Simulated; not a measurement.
## LiF (Fm-3m): V_F, q = −1

Aim: the structure, spin and electronic states of V_F in LiF (Fm-3m) with charge −1. The model is a cell of 54 host atoms with 1 F taken out.

Calculated with an electronic-structure code; plane-wave PAW DFT, PBEsol; relaxation and single points of a defect supercell at fixed charge in a uniform background.

## (1) Set-up

The cell holds 53 atoms: 27 Li and 26 F. Its edges and angles: a = 8.754 Å, b = 8.754 Å, c = 8.754 Å, α = 60.0°, β = 60.0°, γ = 60.0°. It derives from LiF (space group Fm-3m). Nearest the centre at fractional (0.500, 0.500, 0.500): Li28 at 2.06 Å, Li32 at 2.06 Å, Li44 at 2.06 Å, Li34 at 2.06 Å, Li50 at 2.06 Å, Li46 at 2.06 Å, F12 at 2.92 Å, F16 at 2.92 Å. The cell carries charge −1.

As a file:

```xyz
53
Lattice="0.0000 6.1902 6.1902 6.1902 0.0000 6.1902 6.1902 6.1902 0.0000" Properties=species:S:1:pos:R:3 pbc="T T T"
Li    0.0000    0.0000    0.0000
F     2.0634    2.0634    2.0634
Li    2.0634    2.0634    0.0000
F     4.1268    4.1268    2.0634
Li    4.1268    4.1268    0.0000
F     6.1902    6.1902    2.0634
Li    2.0634    0.0000    2.0634
F     4.1268    2.0634    4.1268
Li    4.1268    2.0634    2.0634
F     6.1902    4.1268    4.1268
Li    6.1902    4.1268    2.0634
F     8.2536    6.1902    4.1268
Li    4.1268    0.0000    4.1268
F     6.1902    2.0634    6.1902
Li    6.1902    2.0634    4.1268
F     8.2536    4.1268    6.1902
Li    8.2536    4.1268    4.1268
F    10.3170    6.1902    6.1902
Li    0.0000    2.0634    2.0634
F     2.0634    4.1268    4.1268
Li    2.0634    4.1268    2.0634
F     4.1268    6.1902    4.1268
Li    4.1268    6.1902    2.0634
F     6.1902    8.2536    4.1268
Li    2.0634    2.0634    4.1268
F     4.1268    4.1268    6.1902
Li    4.1268    4.1268    4.1268
Li    6.1902    6.1902    4.1268
F     8.2536    8.2536    6.1902
Li    4.1268    2.0634    6.1902
F     6.1902    4.1268    8.2536
Li    6.1902    4.1268    6.1902
F     8.2536    6.1902    8.2536
Li    8.2536    6.1902    6.1902
F    10.3170    8.2536    8.2536
Li    0.0000    4.1268    4.1268
F     2.0634    6.1902    6.1902
Li    2.0634    6.1902    4.1268
F     4.1268    8.2536    6.1902
Li    4.1268    8.2536    4.1268
F     6.1902   10.3170    6.1902
Li    2.0634    4.1268    6.1902
F     4.1268    6.1902    8.2536
Li    4.1268    6.1902    6.1902
F     6.1902    8.2536    8.2536
Li    6.1902    8.2536    6.1902
F     8.2536   10.3170    8.2536
Li    4.1268    4.1268    8.2536
F     6.1902    6.1902   10.3170
Li    6.1902    6.1902    8.2536
F     8.2536    8.2536   10.3170
Li    8.2536    8.2536    8.2536
F    10.3170   10.3170   10.3170
```

The host's dielectric constants go in as inputs: 2.09 for the electrons alone, 9.46 with the ions, from a response run on this crystal (DFPT, PBEsol) at that run's own cell.

The relaxed host is scaled by +3.0 % along all axes; the dielectric constants are those of the unstrained host.

The cell's shortest repeat is 8.8 Å.

## (2) Relaxing the atoms, PBEsol

Random displacements of about 0.05 Å break the site symmetry at the start, so that the relaxation can reach a distorted minimum if there is one. Forces are taken at one point at (¼, ¼, ¼). The cell holds 1 electron more than the neutral one, with a uniform background that keeps it neutral on the whole.

File qm1.relax/input.yaml:

```yaml
crystal:
  lattice:
    - [0.0, 2.06339267, 2.06339267]
    - [2.06339267, 0.0, 2.06339267]
    - [2.06339267, 2.06339267, 0.0]
  atoms:
    - { symbol: Li, position: [0.0, 0.0, 0.0] }
    - { symbol: F, position: [0.5, 0.5, 0.5] }
  supercell: [3, 3, 3]
  defects: [{ vacancy: 27 }]
total_charge: -1
basis:
  ecutwfc: 420
  xc_grid: 2
hamiltonian:
  xc: pbesol
  pseudopotentials: { kind: paw, paw: { folder: soft_1 }, xc_functional: pbe }
kpoints:
  mp_grid: { grid: [1, 1, 1], shift: [0.25, 0.25, 0.25] }
scf:
  occupations: { method: fixed }
  max_iter: 60
output:
  forces: true
  charged_corrections: { epsilon: 2.09, static_epsilon: 9.46 }
relax:
  f_tol: 0.02
  max_steps: 80
  random_displacement: { amplitude: 0.05, seed: 9172 }
checkpoint:
  write: "../qm1.relax.run"
  compress: false
  write_wavefunctions: true
  write_every: 100000
```

Started as:

```console
$ dft run input.yaml --threads 4 --pin off --max-ram 7536MiB --backend cpu --events-out ev --progress --plain --runs-dir out
```

Numbers of over 12 decimals in the logs are rounded to 6 here.

The log of the run:

```text
[... repeated set-up lines and file paths are left out, and long positions are rounded to six places ...]
Engine: dft, x86_64-unknown-linux-gnu
Pseudopotentials: kind: paw
Pseudopotential: Li, paw, valence charge 3, recommended cutoff 420 eV (normal), soft_1/Li.paw
Pseudopotential: F, paw, valence charge 7, recommended cutoff 420 eV (normal), soft_1/F.paw
Functional definition: PBEsol
  exchange = pbesol_x
  correlation = pbesol_c
Crystal: 53 atoms, lattice volume = 474.394 Å³
Basis set: ecut = 420 eV, 9305 PW (Γ), exchange–correlation on 120×120×120 points (8 copies of the dense FFT grid, shifted against one another)
Bands: 185, of which v1, the nominal top of the filled ones, is band 132 counted from 1 (131 counted from 0)
Symmetry: 1 space group operations
k-points: 1
Non-local potential: Li, projectors of the file, l = 0: 3, l = 1: 2, l = 2: 1
Non-local potential: F, projectors of the file, l = 0: 2, l = 1: 2, l = 2: 1
PAW form: soft (Blöchl's): semilocal exchange-correlation on the pseudo side does not see the compensation charge
PAW frozen core: F, regenerated for the run's functional, and the local potential with it (the file was generated under x = pbe(κ = 0.804, μ = 0.219515), c = pbe(β = 0.066725))
PAW one-centre angular grid: Li, 110 points (default); XC on 64 Gauss nodes
PAW one-centre angular grid: F, 110 points (default); XC on 64 Gauss nodes
Initial density: superposition of atomic densities (chi_scale 0.1, normalization cell, long waves kept (reshape's long-wave potential 0.32 eV rms))
Initial wavefunctions: pseudopotential atomic-orbital guess
Functional: x = pbesol(κ = 0.804, μ = 0.123457), c = pbesol(β = 0.046)
SCF iter   1: F=—  HF=-26366.292542 eV  |F-HF|=—  |Δ(HF+E_count)|=         —  Δρ=7.40e-2  dr2=2.13e1  ethr=3.10e-3  ⟨swp⟩=4.0  Hψ=560  notcnv=0  defer=49
preconditioner: auto → Resta (q_TF=auto, 2.474 Å⁻¹)  ε∞=2.8  [insulator: Δε(μ)=3.717 eV  Ē_g=18.296 eV  n_scr=112 (ndim 8)  ℏωp=24.7 eV  f_vac=0.000  ε∞_Penn≈2.8]
SCF iter   2: F=—  HF=-26364.195581 eV  |F-HF|=—  |Δ(HF+E_count)|=    2.10e0  Δρ=3.48e-2  dr2=4.59e0  ethr=3.10e-3  ⟨swp⟩=2.0  Hψ=281  notcnv=0  defer=44
SCF iter   3: F=—  HF=-26364.183629 eV  |F-HF|=—  |Δ(HF+E_count)|=   1.20e-2  Δρ=1.54e-2  dr2=1.16e0  ethr=1.74e-3  ⟨swp⟩=2.0  Hψ=196  notcnv=0  defer=51
SCF iter   4: F=—  HF=-26364.149519 eV  |F-HF|=—  |Δ(HF+E_count)|=   3.41e-2  Δρ=2.04e-3  dr2=3.02e-2  ethr=4.41e-4  ⟨swp⟩=3.0  Hψ=306  notcnv=0  defer=51
SCF iter   5: F=—  HF=-26364.154053 eV  |F-HF|=—  |Δ(HF+E_count)|=   4.53e-3  Δρ=1.12e-3  dr2=8.90e-3  ethr=1.14e-5  ⟨swp⟩=2.0  Hψ=256  notcnv=0  defer=51
SCF iter   6: F=—  HF=-26364.153344 eV  |F-HF|=—  |Δ(HF+E_count)|=   7.09e-4  Δρ=4.16e-4  dr2=1.51e-3  ethr=3.37e-6  ⟨swp⟩=2.0  Hψ=223  notcnv=0  defer=51
SCF iter   7: F=—  HF=-26364.153042 eV  |F-HF|=—  |Δ(HF+E_count)|=   3.02e-4  Δρ=1.43e-4  dr2=2.36e-4  ethr=5.71e-7  ⟨swp⟩=2.0  Hψ=221  notcnv=0  defer=51
SCF iter   8: F=-26364.153006 eV  HF=-26364.153007 eV  |F-HF|=5.22e-7  |Δ(HF+E_count)|=   3.55e-5  Δρ=2.43e-5  dr2=2.85e-6  ethr=3.79e-9  ⟨swp⟩=3.0  Hψ=538  notcnv=0
SCF 1 converged in 8 iterations: F = -26364.153006 eV  dr2 = 2.85e-6
  greatest PAW one-centre occupation: 1.000 electrons in one spin orbital (limit 2), on the Li atom at site 33 (counted from 0), in its partial waves of l = 0
relax step   1: F+E_penalty+E_count = -26364.15300618 eV  Δ(F+E_penalty+E_count) = +0.000e0 eV  max|allowed force component| = 6.346e-1 eV/Å  Δτ_max = 0.0000 Å  (8 SCF iters, dr2 threshold 1.00e-5 eV, accepted)
[... the SCF cycles and remarks between the steps are left out from here to the last step ...]
relax step   2: F+E_penalty+E_count = -26364.57026363 eV  Δ(F+E_penalty+E_count) = -4.173e-1 eV  max|allowed force component| = 3.387e-1 eV/Å  Δτ_max = 0.0673 Å  (5 SCF iters, dr2 threshold 2.52e-5 eV, accepted)
relax step   3: F+E_penalty+E_count = -26364.78965728 eV  Δ(F+E_penalty+E_count) = -2.194e-1 eV  max|allowed force component| = 5.937e-2 eV/Å  Δτ_max = 0.0845 Å  (6 SCF iters, dr2 threshold 7.17e-6 eV, accepted)
relax step   4: F+E_penalty+E_count = -26364.79368182 eV  Δ(F+E_penalty+E_count) = -4.025e-3 eV  max|allowed force component| = 2.232e-2 eV/Å  Δτ_max = 0.0191 Å  (6 SCF iters, accepted)
SCF iter   1: F=—  HF=-26364.794060 eV  |F-HF|=—  |Δ(HF+E_count)|=         —  Δρ=5.35e-4  dr2=1.04e-3  ethr=4.23e-6  ⟨swp⟩=4.0  Hψ=337  notcnv=0  defer=51
SCF iter   2: F=—  HF=-26364.794150 eV  |F-HF|=—  |Δ(HF+E_count)|=   9.01e-5  Δρ=2.89e-4  dr2=3.39e-4  ethr=3.93e-7  ⟨swp⟩=2.0  Hψ=194  notcnv=0  defer=50
SCF iter   3: F=—  HF=-26364.794189 eV  |F-HF|=—  |Δ(HF+E_count)|=   3.83e-5  Δρ=7.28e-5  dr2=1.42e-5  ethr=1.29e-7  ⟨swp⟩=2.0  Hψ=247  notcnv=0  defer=49
SCF iter   4: F=—  HF=-26364.794266 eV  |F-HF|=—  |Δ(HF+E_count)|=   7.69e-5  Δρ=1.91e-5  dr2=9.99e-7  ethr=5.38e-9  ⟨swp⟩=2.0  Hψ=232  notcnv=0  defer=49
SCF iter   5: F=-26364.794266 eV  HF=-26364.794267 eV  |F-HF|=2.89e-8  |Δ(HF+E_count)|=   9.14e-7  Δρ=5.65e-6  dr2=9.52e-8  ethr=3.79e-11  ⟨swp⟩=4.0  Hψ=492  notcnv=0
SCF 5 converged in 5 iterations: F = -26364.794266 eV  dr2 = 9.52e-8
relax step   5: F+E_penalty+E_count = -26364.79426649 eV  Δ(F+E_penalty+E_count) = -5.847e-4 eV  max|allowed force component| = 4.241e-3 eV/Å  Δτ_max = 0.0062 Å  (5 SCF iters, accepted)
NSCF: frozen V_eff on 1 k-points
the band table was solved once a step of the walk had ended and its energy, with any forces and stress, was formed, with the checks that follow a solve (910 applications of the Hamiltonian). They found nothing against the state; [...]
SCF converged after 5 iterations
Free energy (F): -26364.794266 eV
Harris-Foulkes:  -26364.794267 eV  (|F-HF|=2.89e-8)
Internal energy: -26364.794266 eV  (E = F + TS)
E sigma→0 (E₀):  -26364.794266 eV
Fermi energy:    6.694228 eV
--- Per-component energies (eV) ---
  E_band       = -3309.885438
  E_kinetic    = 5608.745419
  E_local      = -18205.554095  (includes V_loc(G=0)·N_el)
  E_nonlocal   = 1747.954545
  E_hartree    = 6383.994052
  E_xc         = -2240.605512
  E_vxc        = -2894.134417  (∫ρ·V_xc dr)
  E_paw        = -5762.198239  (= ΣΔE_a)
  E_vpaw       = -2334.882923  (= ΣTr[D̂ρ^β])
  E_aug_tail   = 0.025835  (compensation charges beyond the density's cutoff)
  E_ewald      = -13898.259781
  E_core_change = 1.103509  (= ΣΔE_core)
  E_smearing   = -0.000000  (= −TS)
  E_closure    = -0.000000  (closes the sum)
  E_deformation_potential = -14.253115  (in the stress; not in F)
  Σ components = -26364.794266   (vs F -26364.794266, Δ=0.00e0)
--- Forces (eV/Å), atoms counted from 1 ---
  atom   1  Li     0.00008261    -0.00009974     0.00021382
  atom   2  F      0.00083090     0.00097356     0.00085965
  [... 25 atoms left out ...]
  atom  28  Li     0.00000025    -0.00018822     0.00263527
  [... 2 atoms left out ...]
  atom  31  F      0.00074230     0.00350697    -0.00257622
  atom  32  Li    -0.00020122     0.00252534    -0.00041729
  [... 1 atom left out ...]
  atom  34  Li    -0.00279061     0.00065749     0.00034638
  [... 4 atoms left out ...]
  atom  39  F      0.00324367    -0.00255434    -0.00198710
  [... 3 atoms left out ...]
  atom  43  F      0.00349265     0.00034034    -0.00245306
  atom  44  Li     0.00267792    -0.00080801    -0.00010967
  atom  45  F      0.00217368    -0.00379240    -0.00345408
  atom  46  Li     0.00019852    -0.00258687     0.00054599
  [... 3 atoms left out ...]
  atom  50  Li     0.00013721     0.00005442    -0.00275183
  [... 3 atoms left out ...]
  max |Σ_I F_I| component: 2.30e-5 eV/Å
--- Charged-cell corrections in eV (Makov–Payne, q = -1.000 e, ε = 9.460) ---
  F (periodic)     = -26364.794266  (uncorrected; the corrections below are reported, never added to it)
  E_corr1          = +0.281854  (monopole, q²α_M/2εL)
  F Makov-Payne    = -26364.512413  (F + E_corr1; no measured alignment; for a localised charge, not one spread in a band: unchecked)
  no potential alignment in this run, which stands beside a crystal: run the host's input off dft write-host-input, and read the two finished runs by dft place-levels (neither reads a slab, a wire or a sheet, whose cell leaves a vacuum)
--- Band table (eV) ---
  k-point 0: bands = ["-40.4278", "-40.3648", "-40.3605", "-40.3500", [... 177 left out ...] "16.8941", "16.9603", "17.0490", "17.2345"]
--- Relaxed structure (5 steps of the walk, 5 accepted, 0 SCFs on fresh bases) ---
  F+E_penalty+E_count = -26364.79426649 eV   max|allowed force component| = 4.241e-3 eV/Å
  atoms:
    - { symbol: Li, position: [-0.000823, 0.000447, -0.000377] }
    - { symbol: F, position: [0.165789, 0.167025, 0.166248] }
    [... 25 atoms left out ...]
    - { symbol: Li, position: [0.336711, 0.338045, 0.661640] }
    [... 2 atoms left out ...]
    - { symbol: F, position: [0.499165, 0.842884, 0.157140] }
    - { symbol: Li, position: [0.336795, 0.662449, 0.337161] }
    [... 1 atom left out ...]
    - { symbol: Li, position: [0.337079, 0.662895, 0.662050] }
    [... 4 atoms left out ...]
    - { symbol: F, position: [0.841686, 0.158019, 0.499555] }
    [... 3 atoms left out ...]
    - { symbol: F, position: [0.841629, 0.500428, 0.157158] }
    - { symbol: Li, position: [0.661272, 0.337990, 0.337219] }
    - { symbol: F, position: [0.841385, 0.500636, 0.499802] }
    - { symbol: Li, position: [0.661565, 0.338447, 0.662094] }
    [... 3 atoms left out ...]
    - { symbol: Li, position: [0.661631, 0.662839, 0.337616] }
    [... 3 atoms left out ...]
```

Wall time 11 s (4 threads of Intel Xeon Platinum 8488C (Sapphire Rapids), shared host); peak memory 0.88 GiB; 36 s of CPU time.

Step by step:

| step | energy less that of the first step (eV) | largest force component (eV/Å) |
| --- | --- | --- |
| 1 | 0.0000 | 0.6346 |
| 2 | -0.4173 | 0.3387 |
| 3 | -0.6367 | 0.0594 |
| 4 | -0.6407 | 0.0223 |
| 5 | -0.6413 | 0.0042 |

The atoms that moved most (Å, from the sites as typed, ahead of the random displacement, the mean shift of all atoms taken out):

| atom | dx | dy | dz | length |
| --- | --- | --- | --- | --- |
| F24 | 0.000 | 0.057 | -0.057 | 0.080 |
| F12 | 0.057 | 0.000 | -0.057 | 0.080 |
| F39 | -0.057 | 0.056 | 0.001 | 0.080 |
| F43 | -0.057 | 0.000 | 0.056 | 0.080 |
| F31 | 0.000 | -0.057 | 0.056 | 0.080 |
| F16 | 0.057 | -0.056 | 0.000 | 0.080 |
| F26 | -0.056 | -0.056 | -0.002 | 0.080 |
| F29 | 0.056 | 0.056 | 0.002 | 0.079 |

The largest force component ends at 0.0042 eV/Å, within the tolerance of 0.02 eV/Å. The energy fell by 0.64 eV, counted from the randomly displaced start.

Neighbours of the ideal centre at the end:

| atom | distance (Å) |
| --- | --- |
| Li46 | 2.004 |
| Li50 | 2.009 |
| Li44 | 2.011 |
| Li34 | 2.011 |
| Li28 | 2.013 |
| Li32 | 2.018 |
| F45 | 2.990 |
| F39 | 2.992 |
| F29 | 2.993 |
| F24 | 2.995 |
| F33 | 2.996 |
| F43 | 2.996 |
| F22 | 2.999 |
| F12 | 3.000 |
| F31 | 3.002 |
| F26 | 3.002 |

(Continued in part 2 of 2.)

[Logs are printed without paths, hosts, clocks, repeated set-up lines and the standing remarks that a program may print on its own settings, such as how far it seeks lower states.]

[Hosts, paths, dates, database ids (printed as entryN), source tags and the programs' standing remarks are cut or masked in the printed files.]

[A defect's name tells the site on which it was built; relaxed atoms can leave that site.]

[For some hosts the program warned that the k-mesh of the response run may be too coarse for force constants and the static dielectric constant; such warnings are not shown here.]
